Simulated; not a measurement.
# Straining SiO2 (I-42d): density functionals against G0W0

Aim: how the gap of SiO2 (I-42d) follows strain, by a semilocal functional, a hybrid and G0W0.

Main program and level: unnamed code; a semilocal functional, HSE06 and G0W0, plane waves, PAW.

Report form: the programs' logs are mostly left out.

**1. The starting structure**

The structure is tetragonal, space group I-42d (No. 122). Conventional cell: a = 4.748 Å, b = 4.748 Å, c = 7.488 Å, α = 90.00°, β = 90.00°, γ = 90.00°. Si has 4 O at 1.62 Å nearest. Nearest to O lie 2 Si at 1.62 Å. Farther neighbours and most contacts between anions are not listed.

The start is a cell from the Crystallography Open Database.

**2. Unstrained: relaxing the ions**

A relaxation at this level of theory: leftover forces would pass straight into the levels.

This step: DFT, LDA, plane waves, PAW; PAW set soft_1.

The input, input.yaml:

```yaml
crystal:
  lattice:
    - [-2.37405, 2.37405, 3.744]
    - [2.37405, -2.37405, 3.744]
    - [2.37405, 2.37405, -3.744]
  atoms:
    - { symbol: Si, position: [0.0, 0.0, 0.0] }
    - { symbol: Si, position: [0.75, 0.25, 0.5] }
    - { symbol: O, position: [0.99838, 0.625, 0.87338] }
    - { symbol: O, position: [0.375, 0.24838, 0.37338] }
    - { symbol: O, position: [0.75162, 0.125, 0.12662] }
    - { symbol: O, position: [0.875, 0.00162, 0.62662] }
kpoints:
  mp_grid: { grid: [6, 6, 6] }
hamiltonian:
  xc: lda
  pseudopotentials: { kind: paw, paw: { folder: soft_1 }, xc_functional: pbe }
scf:
  occupations: { method: fermi_dirac, width: 0.02 }
relax:
  f_tol: 0.01
```

Launch:

```console
> dft run input.yaml --threads 3 --pin off --max-ram 92160MiB --backend cuda --events-out ev --progress --plain --runs-dir out --devices 1 --max-vram 13GiB
```

It took 5.2 s on 1 × NVIDIA H100 80GB HBM3 (shared by 6 runs) with 3 threads of AMD EPYC 7R13 (Zen 3), shared host; peak memory 0.88 GiB.

Relaxation path:

| step | energy less that of the first step (eV) | largest force component (eV/Å) |
| --- | --- | --- |
| 1 | 0.0000 | 0.2770 |
| 2 | -0.0063 | 0.2182 |
| 3 | -0.0170 | 0.0119 |
| 4 | -0.0170 | 0.0006 |

Forces are held to the 8 operations that the run works with; a distortion that breaks them can't arise in this run.

The atoms that moved most (Å):

| atom | dx | dy | dz | length |
| --- | --- | --- | --- | --- |
| O3 | 0.000 | -0.031 | 0.000 | 0.031 |
| O6 | 0.031 | 0.000 | 0.000 | 0.031 |
| O4 | -0.031 | 0.000 | 0.000 | 0.031 |
| O5 | 0.000 | 0.031 | 0.000 | 0.031 |

**3. Unstrained: LDA**

The input, input.yaml:

```yaml
crystal:
  lattice:
    - [-2.37405, 2.37405, 3.744]
    - [2.37405, -2.37405, 3.744]
    - [2.37405, 2.37405, -3.744]
  atoms:
    - { symbol: Si, position: [0.0, 0.0, 0.0] }
    - { symbol: Si, position: [0.75, 0.25, 0.5] }
    - { symbol: O, position: [0.99183108, 0.625, 0.86683108] }
    - { symbol: O, position: [0.375, 0.24183108, 0.36683108] }
    - { symbol: O, position: [0.75816892, 0.125, 0.13316892] }
    - { symbol: O, position: [0.875, 0.00816892, 0.63316892] }
kpoints:
  mp_grid: { grid: [8, 8, 8] }
  band_path:
    path:
      - [0.0, 0.0, 0.0]
      - [0.0, 0.0, 0.5]
      - [0.25, 0.25, 0.25]
      - [0.0, 0.5, 0.0]
      - [0.5, 0.5, -0.5]
      - [0.35051897, 0.64948103, -0.35051897]
      - [-0.35051897, 0.35051897, 0.35051897]
      - [-0.20103795, 0.20103795, 0.5]
    npoints: 1
hamiltonian:
  xc: lda
  pseudopotentials: { kind: paw, paw: { folder: soft_1 }, xc_functional: pbe }
scf:
  occupations: { method: fermi_dirac, width: 0.02 }
  n_extra_bands: 6
output:
  eigenvalues: true
  forces: true
  stress: true
  write_density: true
  write_potential: true
  elf: true
  volumetric_format: npy
```

The job ended after 7.4 s (1 × NVIDIA H100 80GB HBM3 (shared by 6 runs) with 3 threads; peak memory 0.86 GiB).

This step gave:

- pressure: 0.2063 GPa
- gap: 5.865 eV
- valence top at: Γ
- conduction bottom at: Γ
- least direct gap: 5.865 eV

The gap is direct, at Γ.

**4. Unstrained: G0W0**

G0W0 replaces the xc potential by the self-energy, built once from these orbitals. Only a window of levels is corrected, while the sums run over the empty bands that the input names. This step takes PAW set soft_1 files.

This step: G0W0 on LDA, plane waves, PAW; PAW set soft_1.

input.yaml, the sections that differ from step 3:

```yaml
kpoints:
  mp_grid: { grid: [4, 4, 4] }
scf:
  occupations: { method: fixed }
gw:
  n_empty_bands: 317
  ecut_chi: 140
  qp_bands: [v2, c2]
  qp_kpoints: band_edges
  screening: { model: contour_deformation }
# crystal, hamiltonian: as in step 3
# output: removed
```

Elapsed: 21 s, on 1 × NVIDIA H100 80GB HBM3 (shared by 6 runs) with 3 threads; peak memory 1.4 GiB; 33 s of CPU time.

This step gave:

```yaml
bands_summed: 333
rpa_eps_infinity_on_this_mesh_eigenvalues: 2.215, 2.215, 2.273
plane_waves_in_the_screening_matrix: 323
q_points_in_the_mesh: 64
g0w0_gap_on_the_mesh: 9.072 eV
k_of_the_valence_top: 0, 0, 0
k_of_the_conduction_bottom: 0, 0, 0
starting_gap_on_the_mesh: 5.865 eV
z_at_the_valence_top: 0.8041
z_at_the_conduction_bottom: 0.8706
least_direct_g0w0_gap_on_the_computed_points: 9.072 eV
```

The gap on the mesh goes from 5.87 eV to 9.07 eV, a correction of +3.21 eV. Between the two edge states, bare exchange in place of the xc potential would open the gap by 10.56 eV, and correlation takes back 7.36 eV.

**5. Unstrained: HSE06**

HSE06 mixes in a quarter of exact exchange at short range. Exchange couples all pairs of k points, which makes a full band path dear, so levels are read on the mesh and at chosen points.

This step: DFT, HSE06, plane waves, PAW; PAW set soft_1.

input.yaml, as its differences from that of step 4:

```diff
@@ -14,12 +14,24 @@
   mp_grid: { grid: [4, 4, 4] }
+  band_path:
+    path:
+      - [0.0, 0.0, 0.0]
+      - [0.0, 0.0, 0.5]
+      - [0.25, 0.25, 0.25]
+      - [0.0, 0.5, 0.0]
+      - [0.5, 0.5, -0.5]
+      - [0.35051897, 0.64948103, -0.35051897]
+      - [-0.35051897, 0.35051897, 0.35051897]
+      - [-0.20103795, 0.20103795, 0.5]
+    npoints: 1
 hamiltonian:
-  xc: lda
-  pseudopotentials: { kind: paw, paw: { folder: soft_1 }, xc_functional: pbe }
+  xc: hse06
+  pseudopotentials: { kind: paw, paw: { folder: soft_1 } }
 scf:
   occupations: { method: fixed }
-gw:
-  n_empty_bands: 317
-  ecut_chi: 140
-  qp_bands: [v2, c2]
-  qp_kpoints: band_edges
-  screening: { model: contour_deformation }
+  n_extra_bands: 6
+output:
+  eigenvalues: true
+  write_density: true
+  write_potential: true
+  elf: true
+  volumetric_format: npy
```

Elapsed: 23 s, on 1 × NVIDIA H100 80GB HBM3 (shared by 6 runs) with 3 threads; peak memory 1.2 GiB; 29 s of CPU time.

Numbers from this step:

| Quantity | Value |
| --- | --- |
| gap | 7.913 eV |
| valence top at | Γ |
| conduction bottom at | Γ |
| least direct gap | 7.913 eV |
| exact-exchange fraction | 0.25 |

The gap stands +2.05 eV against LDA.

**6. Hydrostatic -2.0 %: relaxing the ions**

This step: DFT, LDA, plane waves, PAW; PAW set soft_1.

The cell differs from the one that the last finished run ended in (a 5.029 → 4.928 Å, b 5.029 → 4.928 Å, c 5.029 → 4.928 Å).

The input, input.yaml:

```yaml
crystal:
  lattice:
    - [-2.326569, 2.326569, 3.66912]
    - [2.326569, -2.326569, 3.66912]
    - [2.326569, 2.326569, -3.66912]
  atoms:
    - { symbol: Si, position: [0.0, 0.0, 0.0] }
    - { symbol: Si, position: [0.75, 0.25, 0.5] }
    - { symbol: O, position: [0.99183108, 0.625, 0.86683108] }
    - { symbol: O, position: [0.375, 0.24183108, 0.36683108] }
    - { symbol: O, position: [0.75816892, 0.125, 0.13316892] }
    - { symbol: O, position: [0.875, 0.00816892, 0.63316892] }
kpoints:
  mp_grid: { grid: [6, 6, 6] }
hamiltonian:
  xc: lda
  pseudopotentials: { kind: paw, paw: { folder: soft_1 }, xc_functional: pbe }
scf:
  occupations: { method: fermi_dirac, width: 0.02 }
relax:
  f_tol: 0.01
```

Wall time 6.8 s (1 × NVIDIA H100 80GB HBM3 (shared by 6 runs) with 3 threads); peak memory 0.86 GiB.

The steps of the relaxation:

| step | energy less that of the first step (eV) | largest force component (eV/Å) |
| --- | --- | --- |
| 1 | 0.0000 | 0.8545 |
| 2 | -0.0499 | 0.7051 |
| 3 | -0.1465 | 0.0944 |
| 4 | -0.1482 | 0.0007 |
| 5 | -0.1482 | 0.0007 |

The run keeps the 8 symmetry operations that it works with, so distortions that break them were not tested.

The atoms that moved most (Å):

| atom | dx | dy | dz | length |
| --- | --- | --- | --- | --- |
| O6 | -0.084 | 0.000 | 0.000 | 0.084 |
| O3 | 0.000 | 0.084 | 0.000 | 0.084 |
| O4 | 0.084 | 0.000 | 0.000 | 0.084 |
| O5 | 0.000 | -0.084 | 0.000 | 0.084 |

The relaxed structure:

```xyz
6
Lattice="-2.3266 2.3266 3.6691 2.3266 -2.3266 3.6691 2.3266 2.3266 -3.6691" Properties=species:S:1:pos:R:3 pbc="T T T"
Si    0.0000    0.0000    0.0000
Si    0.0000    2.3266    1.8346
O     1.1633    2.9542    2.7518
O     0.6276    1.1633    0.9173
O    -1.1633    1.6990    2.7518
O    -0.6276    3.4899    0.9173
```

**7. Hydrostatic -2.0 %: LDA**

The input, input.yaml:

```yaml
crystal:
  lattice:
    - [-2.326569, 2.326569, 3.66912]
    - [2.326569, -2.326569, 3.66912]
    - [2.326569, 2.326569, -3.66912]
  atoms:
    - { symbol: Si, position: [0.0, 0.0, 0.0] }
    - { symbol: Si, position: [0.75, 0.25, 0.5] }
    - { symbol: O, position: [1.0098795116, 0.625, 0.8848795116] }
    - { symbol: O, position: [0.375, 0.2598795116, 0.3848795116] }
    - { symbol: O, position: [0.7401204884, 0.125, 0.1151204884] }
    - { symbol: O, position: [0.875, -0.0098795116, 0.6151204884] }
kpoints:
  mp_grid: { grid: [8, 8, 8] }
  band_path:
    path:
      - [0.0, 0.0, 0.0]
      - [0.0, 0.0, 0.5]
      - [0.25, 0.25, 0.25]
      - [0.0, 0.5, 0.0]
      - [0.5, 0.5, -0.5]
      - [0.35051897, 0.64948103, -0.35051897]
      - [-0.35051897, 0.35051897, 0.35051897]
      - [-0.20103795, 0.20103795, 0.5]
    npoints: 1
hamiltonian:
  xc: lda
  pseudopotentials: { kind: paw, paw: { folder: soft_1 }, xc_functional: pbe }
scf:
  occupations: { method: fermi_dirac, width: 0.02 }
  n_extra_bands: 6
output:
  eigenvalues: true
  forces: true
  stress: true
  write_density: true
  write_potential: true
  elf: true
  volumetric_format: npy
```

Run time: 5.9 s. Hardware: 1 × NVIDIA H100 80GB HBM3 (shared by 6 runs) with 3 threads; peak memory 0.86 GiB; 5.7 s of CPU time.

This step gave:

```yaml
pressure: 2.088 GPa
gap: 6.122 eV
valence_top_at: Γ
conduction_bottom_at: Γ
least_direct_gap: 6.122 eV
```

The gap is direct, at Γ.

**8. Hydrostatic -2.0 %: G0W0**

This step: G0W0 on LDA, plane waves, PAW; PAW set soft_1.

input.yaml, the sections that differ from step 7:

```yaml
kpoints:
  mp_grid: { grid: [4, 4, 4] }
scf:
  occupations: { method: fixed }
gw:
  n_empty_bands: 317
  ecut_chi: 140
  qp_bands: [v2, c2]
  qp_kpoints: band_edges
  screening: { model: contour_deformation }
# crystal, hamiltonian: as in step 7
# output: removed
```

Run time: 14 s. Hardware: 1 × NVIDIA H100 80GB HBM3 (shared by 6 runs) with 3 threads; peak memory 1.3 GiB.

Numbers from this step:

- bands summed: 333
- RPA ε∞ on this mesh (eigenvalues): 2.291, 2.291, 2.341
- plane waves in the screening matrix: 299
- G0W0 gap on the mesh: 9.340 eV
- k of the valence top: 0, 0, 0
- k of the conduction bottom: 0, 0, 0
- starting gap on the mesh: 6.122 eV
- least direct G0W0 gap on the computed points: 9.340 eV

The gap on the mesh goes from 6.12 eV to 9.34 eV, a correction of +3.22 eV. Between the two edge states, bare exchange in place of the xc potential would open the gap by 10.74 eV, and correlation takes back 7.53 eV.

**9. Hydrostatic -2.0 %: HSE06**

This step: DFT, HSE06, plane waves, PAW; PAW set soft_1.

input.yaml, as its differences from that of step 8:

```diff
@@ -14,12 +14,20 @@
   mp_grid: { grid: [4, 4, 4] }
+  band_path:
+    path:
+      - [0.0, 0.0, 0.0]
+      - [0.0, 0.0, 0.5]
+      - [0.25, 0.25, 0.25]
+      - [0.0, 0.5, 0.0]
+      - [0.5, 0.5, -0.5]
+      - [0.35051897, 0.64948103, -0.35051897]
+      - [-0.35051897, 0.35051897, 0.35051897]
+      - [-0.20103795, 0.20103795, 0.5]
+    npoints: 1
 hamiltonian:
-  xc: lda
-  pseudopotentials: { kind: paw, paw: { folder: soft_1 }, xc_functional: pbe }
+  xc: hse06
+  pseudopotentials: { kind: paw, paw: { folder: soft_1 } }
 scf:
   occupations: { method: fixed }
-gw:
-  n_empty_bands: 317
-  ecut_chi: 140
-  qp_bands: [v2, c2]
-  qp_kpoints: band_edges
-  screening: { model: contour_deformation }
+  n_extra_bands: 6
+output:
+  eigenvalues: true
```

The job ended after 20 s (1 × NVIDIA H100 80GB HBM3 (shared by 6 runs) with 3 threads; peak memory 1.2 GiB).

Numbers from this step:

| Quantity | Value |
| --- | --- |
| gap | 8.202 eV |
| valence top at | Γ |
| conduction bottom at | Γ |
| least direct gap | 8.202 eV |

The gap stands +2.08 eV against LDA.

**10. Hydrostatic +0.5 %: relaxing the ions**

This step: DFT, LDA, plane waves, PAW; PAW set soft_1.

The cell differs from the one that the last finished run ended in (a 4.928 → 5.054 Å, b 4.928 → 5.054 Å, c 4.928 → 5.054 Å).

The input, input.yaml:

```yaml
crystal:
  lattice:
    - [-2.38592025, 2.38592025, 3.76272]
    - [2.38592025, -2.38592025, 3.76272]
    - [2.38592025, 2.38592025, -3.76272]
  atoms:
    - { symbol: Si, position: [0.0, 0.0, 0.0] }
    - { symbol: Si, position: [0.75, 0.25, 0.5] }
    - { symbol: O, position: [0.99183108, 0.625, 0.86683108] }
    - { symbol: O, position: [0.375, 0.24183108, 0.36683108] }
    - { symbol: O, position: [0.75816892, 0.125, 0.13316892] }
    - { symbol: O, position: [0.875, 0.00816892, 0.63316892] }
kpoints:
  mp_grid: { grid: [6, 6, 6] }
hamiltonian:
  xc: lda
  pseudopotentials: { kind: paw, paw: { folder: soft_1 }, xc_functional: pbe }
scf:
  occupations: { method: fermi_dirac, width: 0.02 }
relax:
  f_tol: 0.01
```

Elapsed: 6.7 s, on 1 × NVIDIA H100 80GB HBM3 (shared by 6 runs) with 3 threads; peak memory 0.88 GiB.

The steps of the relaxation:

| step | energy less that of the first step (eV) | largest force component (eV/Å) |
| --- | --- | --- |
| 1 | 0.0000 | 0.1877 |
| 2 | -0.0030 | 0.1500 |
| 3 | -0.0084 | 0.0070 |
| 4 | -0.0084 | 0.0069 |

Forces are held to the 8 operations that the run works with; a distortion that breaks them can't arise in this run.

The atoms that moved most (Å):

| atom | dx | dy | dz | length |
| --- | --- | --- | --- | --- |
| O3 | 0.000 | -0.022 | 0.000 | 0.022 |
| O4 | -0.022 | 0.000 | 0.000 | 0.022 |
| O5 | 0.000 | 0.022 | 0.000 | 0.022 |
| O6 | 0.022 | 0.000 | 0.000 | 0.022 |

The relaxed structure:

```cif
data_structure
_symmetry_space_group_name_H-M 'P 1'
_symmetry_Int_Tables_number 1
_cell_length_a 5.0540
_cell_length_b 5.0540
_cell_length_c 5.0540
_cell_angle_alpha 123.661
_cell_angle_beta 123.661
_cell_angle_gamma 83.768
_cell_volume 85.68
loop_
_atom_site_label
_atom_site_type_symbol
_atom_site_fract_x
_atom_site_fract_y
_atom_site_fract_z
_atom_site_occupancy
Si1 Si 0.00000 0.00000 0.00000 1
Si2 Si 0.75000 0.25000 0.50000 1
O3 O 0.98724 0.62500 0.86224 1
O4 O 0.37500 0.23724 0.36224 1
O5 O 0.76276 0.12500 0.13776 1
O6 O 0.87500 0.01276 0.63776 1
```

**11. Hydrostatic +0.5 %: LDA**

The input, input.yaml:

```yaml
crystal:
  lattice:
    - [-2.38592025, 2.38592025, 3.76272]
    - [2.38592025, -2.38592025, 3.76272]
    - [2.38592025, 2.38592025, -3.76272]
  atoms:
    - { symbol: Si, position: [0.0, 0.0, 0.0] }
    - { symbol: Si, position: [0.75, 0.25, 0.5] }
    - { symbol: O, position: [0.9872424568, 0.625, 0.8622424568] }
    - { symbol: O, position: [0.375, 0.2372424568, 0.3622424568] }
    - { symbol: O, position: [0.7627575432, 0.125, 0.1377575432] }
    - { symbol: O, position: [0.875, 0.0127575432, 0.6377575432] }
kpoints:
  mp_grid: { grid: [8, 8, 8] }
  band_path:
    path:
      - [0.0, 0.0, 0.0]
      - [0.0, 0.0, 0.5]
      - [0.25, 0.25, 0.25]
      - [0.0, 0.5, 0.0]
      - [0.5, 0.5, -0.5]
      - [0.35051897, 0.64948103, -0.35051897]
      - [-0.35051897, 0.35051897, 0.35051897]
      - [-0.20103795, 0.20103795, 0.5]
    npoints: 1
hamiltonian:
  xc: lda
  pseudopotentials: { kind: paw, paw: { folder: soft_1 }, xc_functional: pbe }
scf:
  occupations: { method: fermi_dirac, width: 0.02 }
  n_extra_bands: 6
output:
  eigenvalues: true
  forces: true
  stress: true
```

Wall time 7.9 s (1 × NVIDIA H100 80GB HBM3 (shared by 6 runs) with 3 threads); peak memory 0.86 GiB; 9.6 s of CPU time.

This step gave:

- pressure: -0.2990 GPa
- gap: 5.802 eV
- valence top at: Γ
- conduction bottom at: Γ
- least direct gap: 5.802 eV

The gap is direct, at Γ.

**12. Hydrostatic +0.5 %: G0W0**

This step: G0W0 on LDA, plane waves, PAW; PAW set soft_1.

input.yaml, the sections that differ from step 11:

```yaml
kpoints:
  mp_grid: { grid: [4, 4, 4] }
scf:
  occupations: { method: fixed }
gw:
  n_empty_bands: 317
  ecut_chi: 140
  qp_bands: [v2, c2]
  qp_kpoints: band_edges
  screening: { model: contour_deformation }
# crystal, hamiltonian: as in step 11
# output: removed
```

Elapsed: 23 s, on 1 × NVIDIA H100 80GB HBM3 (shared by 6 runs) with 3 threads; peak memory 1.4 GiB; 32 s of CPU time.

Numbers from this step:

* bands summed: 333
* RPA ε∞ on this mesh (eigenvalues): 2.198, 2.198, 2.259
* plane waves in the screening matrix: 323
* G0W0 gap on the mesh: 9.005 eV
* k of the valence top: 0, 0, 0
* k of the conduction bottom: 0, 0, 0
* starting gap on the mesh: 5.802 eV
* least direct G0W0 gap on the computed points: 9.005 eV

The gap on the mesh goes from 5.80 eV to 9.01 eV, a correction of +3.20 eV. Between the two edge states, bare exchange in place of the xc potential would open the gap by 10.52 eV, and correlation takes back 7.32 eV.

**13. Hydrostatic +0.5 %: HSE06**

This step: DFT, HSE06, plane waves, PAW; PAW set soft_1.

input.yaml, as its differences from that of step 12:

```diff
@@ -14,12 +14,20 @@
   mp_grid: { grid: [4, 4, 4] }
+  band_path:
+    path:
+      - [0.0, 0.0, 0.0]
+      - [0.0, 0.0, 0.5]
+      - [0.25, 0.25, 0.25]
+      - [0.0, 0.5, 0.0]
+      - [0.5, 0.5, -0.5]
+      - [0.35051897, 0.64948103, -0.35051897]
+      - [-0.35051897, 0.35051897, 0.35051897]
+      - [-0.20103795, 0.20103795, 0.5]
+    npoints: 1
 hamiltonian:
-  xc: lda
-  pseudopotentials: { kind: paw, paw: { folder: soft_1 }, xc_functional: pbe }
+  xc: hse06
+  pseudopotentials: { kind: paw, paw: { folder: soft_1 } }
 scf:
   occupations: { method: fixed }
-gw:
-  n_empty_bands: 317
-  ecut_chi: 140
-  qp_bands: [v2, c2]
-  qp_kpoints: band_edges
-  screening: { model: contour_deformation }
+  n_extra_bands: 6
+output:
+  eigenvalues: true
```

It took 23 s on 1 × NVIDIA H100 80GB HBM3 (shared by 6 runs) with 3 threads; peak memory 1.2 GiB.

This step gave:

```
gap                  : 7.841 eV
valence top at       : Γ
conduction bottom at : Γ
least direct gap     : 7.841 eV
```

The gap stands +2.04 eV against LDA.

(Part 1 of 2 ends here.)

[Paths, hosts, dates, memory and timing lines, banners, echoed tables and standing remarks are left out of the program output.]

[Logs are printed without paths, hosts, clocks, repeated set-up lines and the standing remarks that a program may print on its own settings, such as how far it seeks lower states.]

[Runs of the session that timed out or met a known fault of the program may be left out.]

[Cells called generated may have been cut or substituted from an entry of the Crystallography Open Database or the Materials Project.]

[Hosts, paths, dates, database ids (printed as entryN), source tags and the programs' standing remarks are cut or masked in the printed files.]
